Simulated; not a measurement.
## Polarisability and absorbance of two-dimensional GeS

Aim: how much light one layer of GeS absorbs, and at which energies.

Main program and level: unnamed code; DFT, PBE, plane-wave PAW, default files, scalar-relativistic, independent-particle optical response without local fields.

## Step 1: Set-up

The cell holds 4 atoms: 2 Ge and 2 S. Cell: a = 4.299 Å, b = 3.646 Å, c = 29.162 Å, α = 90.0°, β = 90.0°, γ = 90.0°. It derives from GeS. One layer cut from layered GeS. Vacuum lies along c. The height across the vacuum is the one that the program set for its solve, not the one typed.

Coordinates:

```cif
data_structure
_symmetry_space_group_name_H-M 'P 1'
_symmetry_Int_Tables_number 1
_cell_length_a 4.2990
_cell_length_b 3.6460
_cell_length_c 29.1621
_cell_angle_alpha 90.000
_cell_angle_beta 90.000
_cell_angle_gamma 90.000
_cell_volume 457.09
loop_
_atom_site_label
_atom_site_type_symbol
_atom_site_fract_x
_atom_site_fract_y
_atom_site_fract_z
_atom_site_occupancy
Ge1 Ge 0.00000 0.00000 0.36626 1
Ge2 Ge 0.50000 0.50000 0.27433 1
S3 S 0.13000 0.00000 0.28454 1
S4 S 0.63000 0.50000 0.35606 1
```

## Step 2: Relaxation

Spectra hang on bond lengths, so the cell is first brought to its minimum.

This step: DFT, PBE, plane-wave PAW, default files, scalar-relativistic, relaxation.

Contents of input.yaml:

```yaml
crystal:
  lattice:
    - [4.299, 0.0, 0.0]
    - [0.0, 3.646, 0.0]
    - [0.0, 0.0, 18.6810398]
  atoms:
    - { symbol: Ge, position: [0.0, 0.0, 0.57175831] }
    - { symbol: Ge, position: [0.5, 0.5, 0.42824169] }
    - { symbol: S, position: [0.13, 0.0, 0.44417551] }
    - { symbol: S, position: [0.63, 0.5, 0.55582449] }
  periodic: [true, true, false]
kpoints:
  mp_grid: { grid: [6, 7, 1] }
scf:
  occupations: { method: fermi_dirac, width: 0.05 }
hamiltonian:
  xc: pbe
  pseudopotentials: { kind: paw }
output:
  forces: true
  stress: true
relax:
  f_tol: 0.02
  max_steps: 50
  cell: {}
```

On the command line:

```console
dft run input.yaml --threads 4 --pin off --max-ram 8192MiB --backend cpu --events-out ev --progress --plain --runs-dir out
```

Numbers of over 12 decimals in the logs are rounded to 6 here.

Log:

```text
Warning: crystal.periodic: the lattice vector that does not repeat stood 0.000° off the slab's normal, 18.681 Å along it as the deck builds it. The run solves the slab on a vector along the normal, 29.162 Å long, with every atom where it was (on the deck's vector they left 16.00 Å outside them, and the widest stretch free of ions among them is 2.09 Å). A fractional position that the run reports is one of the run's ce [...]
crystal.periodic: the lattice vector that does not repeat stood 0.000° off the slab's normal, 18.681 Å along it as the deck builds it. The run solves the slab on a vector along the normal, 29.162 Å long, with every atom where it was (on the deck's vector they left 16.00 Å outside them, and the widest stretch free of ions among them is 2.09 Å). A fractional position that the run reports is one of the run's cell, which [...]
Engine: dft, x86_64-unknown-linux-gnu
Pseudopotentials: kind: paw
Pseudopotential: Ge, paw, valence charge 14, recommended cutoff 420 eV (normal), Ge.paw
Pseudopotential: S, paw, valence charge 6, recommended cutoff 420 eV (normal), S.paw
Functional definition: PBE
  parameter kappa = 0.804
  parameter beta = 0.066725
  exchange = pbe_x(kappa = kappa, mu = beta*pi^2/3)
  correlation = pbe_c(beta = beta)
Crystal: 4 atoms, lattice volume = 457.091 Å³
Basis set: ecut = 420 eV, 8971 PW (Γ), exchange–correlation on 60×50×400 points (8 copies of the dense FFT grid, shifted against one another)
Bands: 24, of which v1, the nominal top of the filled ones, is band 20 counted from 1 (19 counted from 0)
Symmetry: 4 space group operations
Space group: Pmn21 (ITA 31), of the structure as read, at distance tolerance 7.7e-5 Å
k-points: 16 of 42 (time reversal used)
Non-local potential: Ge, projectors of the file, l = 0: 2, l = 1: 2, l = 2: 3, l = 3: 1
Non-local potential: S, projectors of the file, l = 0: 2, l = 1: 2, l = 2: 2
PAW form: soft (Blöchl's): semilocal exchange-correlation on the pseudo side does not see the compensation charge
PAW one-centre angular grid: Ge, 590 points (default); XC on 64 Gauss nodes
PAW one-centre angular grid: S, 110 points (default); XC on 64 Gauss nodes
Initial density: superposition of atomic densities (neutral atoms: chi_scale 0, normalization atom), corrected by the library's trained network
Initial wavefunctions: pseudopotential atomic-orbital guess
Functional: x = pbe(κ = 0.804, μ = 0.219515), c = pbe(β = 0.066725)
SCF iter   1: F=—  HF=-10395.002983 eV  |F-HF|=—  |Δ(HF+E_count)|=         —  Δρ=9.89e-4  dr2=7.10e-3  ethr=1.77e-3  ⟨swp⟩=9.4  Hψ=2236  notcnv=0
preconditioner: auto → Resta (q_TF=auto, 1.818 Å⁻¹)  ε∞=1.8  [insulator: Δε(μ)=1.468 eV  Ē_g=8.692 eV  σ=0.050 eV  W_gap=1.00  n_scr=48 (ndim 8)  ℏωp=7.8 eV  f_vac=0.770  D(μ)=0.00/eV (n_scr^D=0)  ε∞_Penn≈1.8  vacuum switching on, ρ_ref=5.5e-3 e/Å³]
SCF iter   2: F=—  HF=-10395.002006 eV  |F-HF|=—  |Δ(HF+E_count)|=   9.76e-4  Δρ=4.25e-4  dr2=1.17e-3  ethr=1.77e-5  ⟨swp⟩=3.1  Hψ=1012  notcnv=0
SCF iter   3: F=—  HF=-10395.002452 eV  |F-HF|=—  |Δ(HF+E_count)|=   4.46e-4  Δρ=1.74e-4  dr2=2.38e-4  ethr=2.93e-6  ⟨swp⟩=3.1  Hψ=845  notcnv=0
SCF iter   4: F=—  HF=-10395.002473 eV  |F-HF|=—  |Δ(HF+E_count)|=   2.04e-5  Δρ=5.39e-5  dr2=2.52e-5  ethr=5.95e-7  ⟨swp⟩=3.2  Hψ=775  notcnv=0
SCF iter   5: F=—  HF=-10395.002523 eV  |F-HF|=—  |Δ(HF+E_count)|=   5.05e-5  Δρ=1.64e-5  dr2=1.37e-6  ethr=6.30e-8  ⟨swp⟩=2.6  Hψ=548  notcnv=0
SCF iter   6: F=—  HF=-10395.002524 eV  |F-HF|=—  |Δ(HF+E_count)|=   3.51e-7  Δρ=6.95e-6  dr2=1.75e-7  ethr=3.42e-9  ⟨swp⟩=3.0  Hψ=792  notcnv=0
SCF iter   7: F=-10395.002524 eV  HF=-10395.002524 eV  |F-HF|=1.57e-8  |Δ(HF+E_count)|=   1.84e-7  Δρ=1.29e-6  dr2=7.57e-9  ethr=2.50e-10  ⟨swp⟩=6.1  Hψ=1665  notcnv=0
SCF 1 converged in 7 iterations: F = -10395.002524 eV  dr2 = 7.57e-9
  greatest PAW one-centre occupation: 0.998 electrons in one spin orbital (limit 2), on the Ge atom at site 0 (counted from 0), in its partial waves of l = 2
relax step   1: F+E_penalty+E_count = -10395.00252374 eV  Δ(F+E_penalty+E_count) = +0.000e0 eV  max|allowed force component| = 1.775e-1 eV/Å  Δτ_max = 0.0000 Å  P = +1.231 N/m  Ω = 457.091 Å³  fix = [c, alpha, beta]  reactions: c +0.000 N/m  (7 SCF iters, dr2 threshold 1.00e-7 eV, accepted)
Crystal: 4 atoms, lattice volume = 466.294 Å³
Basis set: ecut = 420 eV, 9131 PW (Γ), exchange–correlation on 60×50×400 points (8 copies of the dense FFT grid, shifted against one another)
Initial density: handed on by an earlier stage of this run
Initial wavefunctions: those handed on with the density
iter 1 solved again at ethr=5.21e-6 eV; its pass at ethr=3.10e-3 eV (dr2=2.08e-3 eV) is discarded
SCF iter   1: F=—  HF=-10395.024808 eV  |F-HF|=—  |Δ(HF+E_count)|=         —  Δρ=6.98e-4  dr2=2.01e-3  ethr=5.21e-6  ⟨swp⟩=2.6  Hψ=2644  notcnv=0
preconditioner: auto → Resta (q_TF=auto, 1.812 Å⁻¹)  ε∞=1.8  [insulator: Δε(μ)=1.649 eV  Ē_g=8.638 eV  σ=0.050 eV  W_gap=1.00  n_scr=48 (ndim 8)  ℏωp=7.7 eV  f_vac=0.774  D(μ)=0.00/eV (n_scr^D=0)  ε∞_Penn≈1.8  vacuum switching on, ρ_ref=5.4e-3 e/Å³]
SCF iter   2: F=—  HF=-10395.024572 eV  |F-HF|=—  |Δ(HF+E_count)|=   2.35e-4  Δρ=3.92e-4  dr2=4.29e-4  ethr=5.03e-6  ⟨swp⟩=2.0  Hψ=490  notcnv=0
SCF iter   3: F=—  HF=-10395.024618 eV  |F-HF|=—  |Δ(HF+E_count)|=   4.57e-5  Δρ=1.24e-4  dr2=6.72e-5  ethr=1.07e-6  ⟨swp⟩=2.6  Hψ=642  notcnv=0
SCF iter   4: F=—  HF=-10395.024658 eV  |F-HF|=—  |Δ(HF+E_count)|=   4.00e-5  Δρ=2.16e-5  dr2=1.88e-6  ethr=1.68e-7  ⟨swp⟩=3.3  Hψ=756  notcnv=0
SCF iter   5: F=-10395.024659 eV  HF=-10395.024658 eV  |F-HF|=3.69e-7  |Δ(HF+E_count)|=   6.23e-7  Δρ=7.68e-6  dr2=2.00e-7  ethr=1.00e-9  ⟨swp⟩=6.1  Hψ=1700  notcnv=0
SCF 2 converged in 5 iterations: F = -10395.024659 eV  dr2 = 2.00e-7
  greatest PAW one-centre occupation: 0.998 electrons in one spin orbital (limit 2), on the Ge atom at site 1 (counted from 0), in its partial waves of l = 2
relax step   2: F+E_penalty+E_count = -10395.02465886 eV  Δ(F+E_penalty+E_count) = -2.214e-2 eV  max|allowed force component| = 1.102e-1 eV/Å  Δτ_max = 0.0270 Å  P = +0.600 N/m  Ω = 466.294 Å³  energy of the carried Pulay correction = -2.005e-4 eV  fix = [c, alpha, beta]  reactions: c +0.000 N/m  (5 SCF iters, dr2 threshold 4.00e-7 eV, accepted)
Crystal: 4 atoms, lattice volume = 474.718 Å³
Basis set: ecut = 420 eV, 9287 PW (Γ), exchange–correlation on 60×50×400 points (8 copies of the dense FFT grid, shifted against one another)
iter 1 solved again at ethr=9.92e-6 eV; its pass at ethr=3.10e-3 eV (dr2=3.97e-3 eV) is discarded
SCF iter   1: F=—  HF=-10395.034888 eV  |F-HF|=—  |Δ(HF+E_count)|=         —  Δρ=1.03e-3  dr2=3.85e-3  ethr=9.92e-6  ⟨swp⟩=2.4  Hψ=2661  notcnv=0
preconditioner: auto → Resta (q_TF=auto, 1.806 Å⁻¹)  ε∞=1.8  [insulator: Δε(μ)=1.802 eV  Ē_g=8.596 eV  σ=0.050 eV  W_gap=1.00  n_scr=48 (ndim 8)  ℏωp=7.6 eV  f_vac=0.775  D(μ)=0.00/eV (n_scr^D=0)  ε∞_Penn≈1.8  vacuum switching on, ρ_ref=5.4e-3 e/Å³]
SCF iter   2: F=—  HF=-10395.034541 eV  |F-HF|=—  |Δ(HF+E_count)|=   3.47e-4  Δρ=5.64e-4  dr2=8.69e-4  ethr=9.62e-6  ⟨swp⟩=2.0  Hψ=498  notcnv=0
SCF iter   3: F=—  HF=-10395.034658 eV  |F-HF|=—  |Δ(HF+E_count)|=   1.17e-4  Δρ=1.40e-4  dr2=1.61e-4  ethr=2.17e-6  ⟨swp⟩=2.1  Hψ=552  notcnv=0
SCF iter   4: F=—  HF=-10395.034553 eV  |F-HF|=—  |Δ(HF+E_count)|=   1.05e-4  Δρ=4.36e-5  dr2=6.54e-6  ethr=4.02e-7  ⟨swp⟩=2.5  Hψ=628  notcnv=0
SCF iter   5: F=—  HF=-10395.034554 eV  |F-HF|=—  |Δ(HF+E_count)|=   1.43e-6  Δρ=1.73e-5  dr2=2.06e-6  ethr=1.63e-8  ⟨swp⟩=2.9  Hψ=772  notcnv=0
SCF iter   6: F=-10395.034553 eV  HF=-10395.034553 eV  |F-HF|=1.34e-7  |Δ(HF+E_count)|=   1.06e-6  Δρ=3.46e-6  dr2=6.52e-8  ethr=1.00e-9  ⟨swp⟩=5.0  Hψ=1989  notcnv=0
SCF 3 converged in 6 iterations: F = -10395.034553 eV  dr2 = 6.52e-8
relax step   3: F+E_penalty+E_count = -10395.03455349 eV  Δ(F+E_penalty+E_count) = -9.895e-3 eV  max|allowed force component| = 2.358e-2 eV/Å  Δτ_max = 0.0433 Å  P = -0.015 N/m  Ω = 474.718 Å³  energy of the carried Pulay correction = -3.806e-4 eV  fix = [c, alpha, beta]  reactions: c -0.000 N/m  (6 SCF iters, dr2 threshold 4.00e-7 eV, accepted)
[...]
relax step   4: F+E_penalty+E_count = -10395.03481698 eV  Δ(F+E_penalty+E_count) = -2.635e-4 eV  max|allowed force component| = 8.719e-3 eV/Å  Δτ_max = 0.0059 Å  P = +0.003 N/m  Ω = 475.492 Å³  energy of the carried Pulay correction = -3.970e-4 eV  fix = [c, alpha, beta]  reactions: c -0.000 N/m  (5 SCF iters, dr2 threshold 3.48e-8 eV, accepted)
[...]
relax step   5: F+E_penalty+E_count = -10395.03511577 eV  Δ(F+E_penalty+E_count) = -2.988e-4 eV  max|allowed force component| = 2.955e-2 eV/Å  Δτ_max = 0.0054 Å  P = -0.047 N/m  Ω = 476.261 Å³  energy of the carried Pulay correction = -4.132e-4 eV  fix = [c, alpha, beta]  reactions: c -0.000 N/m  (6 SCF iters, dr2 threshold 6.04e-9 eV, accepted)
[...]
relax step   6: F+E_penalty+E_count = -10395.03559881 eV  Δ(F+E_penalty+E_count) = -4.830e-4 eV  max|allowed force component| = 2.492e-3 eV/Å  Δτ_max = 0.0094 Å  P = +0.011 N/m  Ω = 477.757 Å³  energy of the carried Pulay correction = -4.448e-4 eV  fix = [c, alpha, beta]  reactions: c -0.000 N/m  (5 SCF iters, dr2 threshold 5.46e-8 eV, accepted)
[...]
relax step   7: F+E_penalty+E_count = -10395.03574325 eV  Δ(F+E_penalty+E_count) = -1.444e-4 eV  max|allowed force component| = 3.193e-3 eV/Å  Δτ_max = 0.0089 Å  P = +0.014 N/m  Ω = 479.799 Å³  energy of the carried Pulay correction = -4.877e-4 eV  fix = [c, alpha, beta]  reactions: c +0.000 N/m  (8 SCF iters, accepted)
Basis set: ecut = 420 eV, 9407 PW (Γ), exchange–correlation on 64×50×400 points (8 copies of the dense FFT grid, shifted against one another)
Initial wavefunctions: pseudopotential atomic-orbital guess (no wavefunctions were taken with the density)
iter 1 solved again at ethr=6.85e-7 eV; its pass at ethr=3.10e-3 eV (dr2=2.74e-4 eV) is discarded
SCF iter   1: F=—  HF=-10395.005283 eV  |F-HF|=—  |Δ(HF+E_count)|=         —  Δρ=4.76e-4  dr2=3.17e-5  ethr=6.85e-7  ⟨swp⟩=5.1  Hψ=3645  notcnv=0
preconditioner: auto → Resta (q_TF=auto, 1.803 Å⁻¹)  ε∞=1.8  [insulator: Δε(μ)=1.804 eV  Ē_g=8.596 eV  σ=0.050 eV  W_gap=1.00  n_scr=48 (ndim 8)  ℏωp=7.6 eV  f_vac=0.774  D(μ)=0.00/eV (n_scr^D=0)  ε∞_Penn≈1.8  vacuum switching on, ρ_ref=5.4e-3 e/Å³]
SCF iter   2: F=—  HF=-10395.025968 eV  |F-HF|=—  |Δ(HF+E_count)|=   2.07e-2  Δρ=2.39e-4  dr2=6.69e-6  ethr=7.93e-8  ⟨swp⟩=3.1  Hψ=655  notcnv=0
SCF iter   3: F=—  HF=-10395.035360 eV  |F-HF|=—  |Δ(HF+E_count)|=   9.39e-3  Δρ=6.08e-5  dr2=1.10e-6  ethr=1.67e-8  ⟨swp⟩=3.6  Hψ=667  notcnv=0
SCF iter   4: F=—  HF=-10395.036368 eV  |F-HF|=—  |Δ(HF+E_count)|=   1.01e-3  Δρ=9.82e-6  dr2=1.71e-7  ethr=2.75e-9  ⟨swp⟩=3.1  Hψ=684  notcnv=0
SCF iter   5: F=—  HF=-10395.036428 eV  |F-HF|=—  |Δ(HF+E_count)|=   5.96e-5  Δρ=8.81e-7  dr2=4.06e-9  ethr=4.27e-10  ⟨swp⟩=2.9  Hψ=575  notcnv=0
SCF iter   6: F=—  HF=-10395.036428 eV  |F-HF|=—  |Δ(HF+E_count)|=   4.17e-7  Δρ=2.18e-7  dr2=2.84e-10  ethr=1.02e-11  ⟨swp⟩=3.6  Hψ=821  notcnv=0
SCF iter   7: F=-10395.036428 eV  HF=-10395.036428 eV  |F-HF|=7.71e-10  |Δ(HF+E_count)|=   8.23e-9  Δρ=5.47e-8  dr2=1.54e-11  ethr=1.00e-12  ⟨swp⟩=6.8  Hψ=2575  notcnv=0
SCF 8 converged in 7 iterations: F = -10395.036428 eV  dr2 = 1.54e-11
relax step   8: F+E_penalty+E_count = -10395.03642805 eV  Δ(F+E_penalty+E_count) = -6.848e-4 eV  max|allowed force component| = 3.145e-3 eV/Å  Δτ_max = 0.0000 Å  P = +0.021 N/m  Ω = 479.799 Å³  fix = [c, alpha, beta]  reactions: c +0.000 N/m  stress off target by 2.73e-2 N/m on what of the cell is left free  SCF on the basis re-selected at this cell (its energy is not comparable with the rows above)  (7 SCF iters)
basis re-selected at this cell: Δ(F+E_penalty+E_count) = -6.848e-4 eV, ΔP = +0.007 N/m vs the last step (what re-selecting the basis moved, of the pressure what is left beyond the Pulay correction that the steps carried, after the strain that the cell walked since its last selection, with what the two solves' SCF thresholds leave and, on support functions, any second-order correction that the steps lacked; it is no measure of the basis error at this ecutwfc). The dense FFT grid was sized anew with the basis: this SCF ran on 32×25×200 points, the steps before it on 30×25×200, so part of this shift can come from that change (see relax.cell in the input reference). [rest of the remark cut]
SCF converged after 7 iterations
Free energy (F): -10395.036428 eV
Harris-Foulkes:  -10395.036428 eV  (|F-HF|=7.71e-10)
Internal energy: -10395.036428 eV  (E = F + TS)
E sigma→0 (E₀):  -10395.036428 eV
Fermi energy:    -4.224127 eV
--- Per-component energies (eV) ---
  E_band       = -791.693556
  E_kinetic    = 430.402513
  E_local      = -56271.018475  (includes V_loc(G=0)·N_el)
  E_nonlocal   = 885.667254
  E_hartree    = 27540.957405
  E_xc         = -343.478060
  E_vxc        = -300.942199  (∫ρ·V_xc dr)
  E_paw        = -5230.559315  (= ΣΔE_a)
  E_vpaw       = -617.717815  (= ΣTr[D̂ρ^β])
  E_aug_tail   = 0.000636  (compensation charges beyond the density's cutoff)
  E_ewald      = 22592.991613
  E_smearing   = -0.000000  (= −TS)
  E_closure    = 0.000000  (closes the sum)
  Σ components = -10395.036428   (vs F -10395.036428, Δ=0.00e0)
--- Forces (eV/Å), atoms counted from 1 ---
  atom   1  Ge     0.00314499     0.00000000     0.00109706
  atom   2  Ge     0.00314499     0.00000000    -0.00109706
  atom   3  S     -0.00314549    -0.00000000     0.00035581
  atom   4  S     -0.00314549    -0.00000000    -0.00035581
  max |Σ_I F_I| component: 1.00e-6 eV/Å
--- 2D stress c σ (N/m, compression-positive) ---
        0.027289       0.000000      -0.000000
        0.000000       0.013839      -0.000000
       -0.000000      -0.000000       0.000000
  P = ½ c Tr σ = 0.0206 N/m
--- Relaxed structure (7 steps of the walk, 7 accepted, 1 SCFs on fresh bases) ---
  F+E_penalty+E_count = -10395.03642805 eV   max|allowed force component| = 3.145e-3 eV/Å   (the final SCF, on the basis selected at the relaxed cell)
  cell:  # Å, volume = 479.7985 Å³
    - [4.517240, 0, 0]
    - [0, 3.642229, 0]
    - [0, 0, 29.162079]
  atoms:
    - { symbol: Ge, position: [-0.00344046, -8.570221657519974e-19, 0.364334] }
    - { symbol: Ge, position: [0.496560, 0.500000, 0.276259] }
    - { symbol: S, position: [0.133440, -2.5359497906602857e-19, 0.283965] }
    - { symbol: S, position: [0.633440, 0.500000, 0.356629] }
```

Elapsed: 21 s, on 4 threads of Intel Xeon Platinum 8488C (Sapphire Rapids), shared host; peak memory 0.76 GiB.

With the open boundary the program solves in a cell lengthened to 29.2 Å along the normal; volumes below are of that cell.

Relaxation path:

```
step  energy less that of the first step (eV)  largest force component (eV/Å)  volume (Å³)
   1                                   0.0000                          0.1775       457.09
   2                                  -0.0221                          0.1102       466.29
   3                                  -0.0320                          0.0236       474.72
   4                                  -0.0323                          0.0087       475.49
   5                                  -0.0326                          0.0296       476.26
   6                                  -0.0331                          0.0025       477.76
   7                                  -0.0332                          0.0032       479.80
  8*                                  -0.0339                          0.0031       479.80
```

Relaxation steps marked * repeat the geometry before them on a plane-wave basis chosen anew for their cell, so energy and pressure can jump there.

Forces are held to the 4 operations that the run works with; a distortion that breaks them can't arise in this run.

```
cell as run  before  after  change
      a (Å)   4.299  4.517  +5.1 %
      b (Å)   3.646  3.642  -0.1 %
```

The atoms that moved most (Å, along periodic axes as changes of fractional coordinates times the final cell, across vacuum about the mean position):

```
atom      dx     dy      dz  length
 Ge1  -0.016  0.000  -0.056   0.058
 Ge2  -0.016  0.000   0.056   0.058
  S4   0.016  0.000   0.017   0.023
  S3   0.016  0.000  -0.017   0.023
```

Final coordinates:

```cif
data_structure
_symmetry_space_group_name_H-M 'P 1'
_symmetry_Int_Tables_number 1
_cell_length_a 4.5172
_cell_length_b 3.6422
_cell_length_c 29.1621
_cell_angle_alpha 90.000
_cell_angle_beta 90.000
_cell_angle_gamma 90.000
_cell_volume 479.80
loop_
_atom_site_label
_atom_site_type_symbol
_atom_site_fract_x
_atom_site_fract_y
_atom_site_fract_z
_atom_site_occupancy
Ge1 Ge 0.99656 0.00000 0.36433 1
Ge2 Ge 0.49656 0.50000 0.27626 1
S3 S 0.13344 0.00000 0.28396 1
S4 S 0.63344 0.50000 0.35663 1
```

The relaxation ends with a largest force component of 0.0031 eV/Å.

(Part 1 of 2 ends here.)

[Logs are printed without paths, hosts, clocks, repeated set-up lines and the standing remarks that a program may print on its own settings, such as how far it seeks lower states.]

[Hosts, paths, dates, database ids (printed as entryN), source tags and the programs' standing remarks are cut or masked in the printed files.]
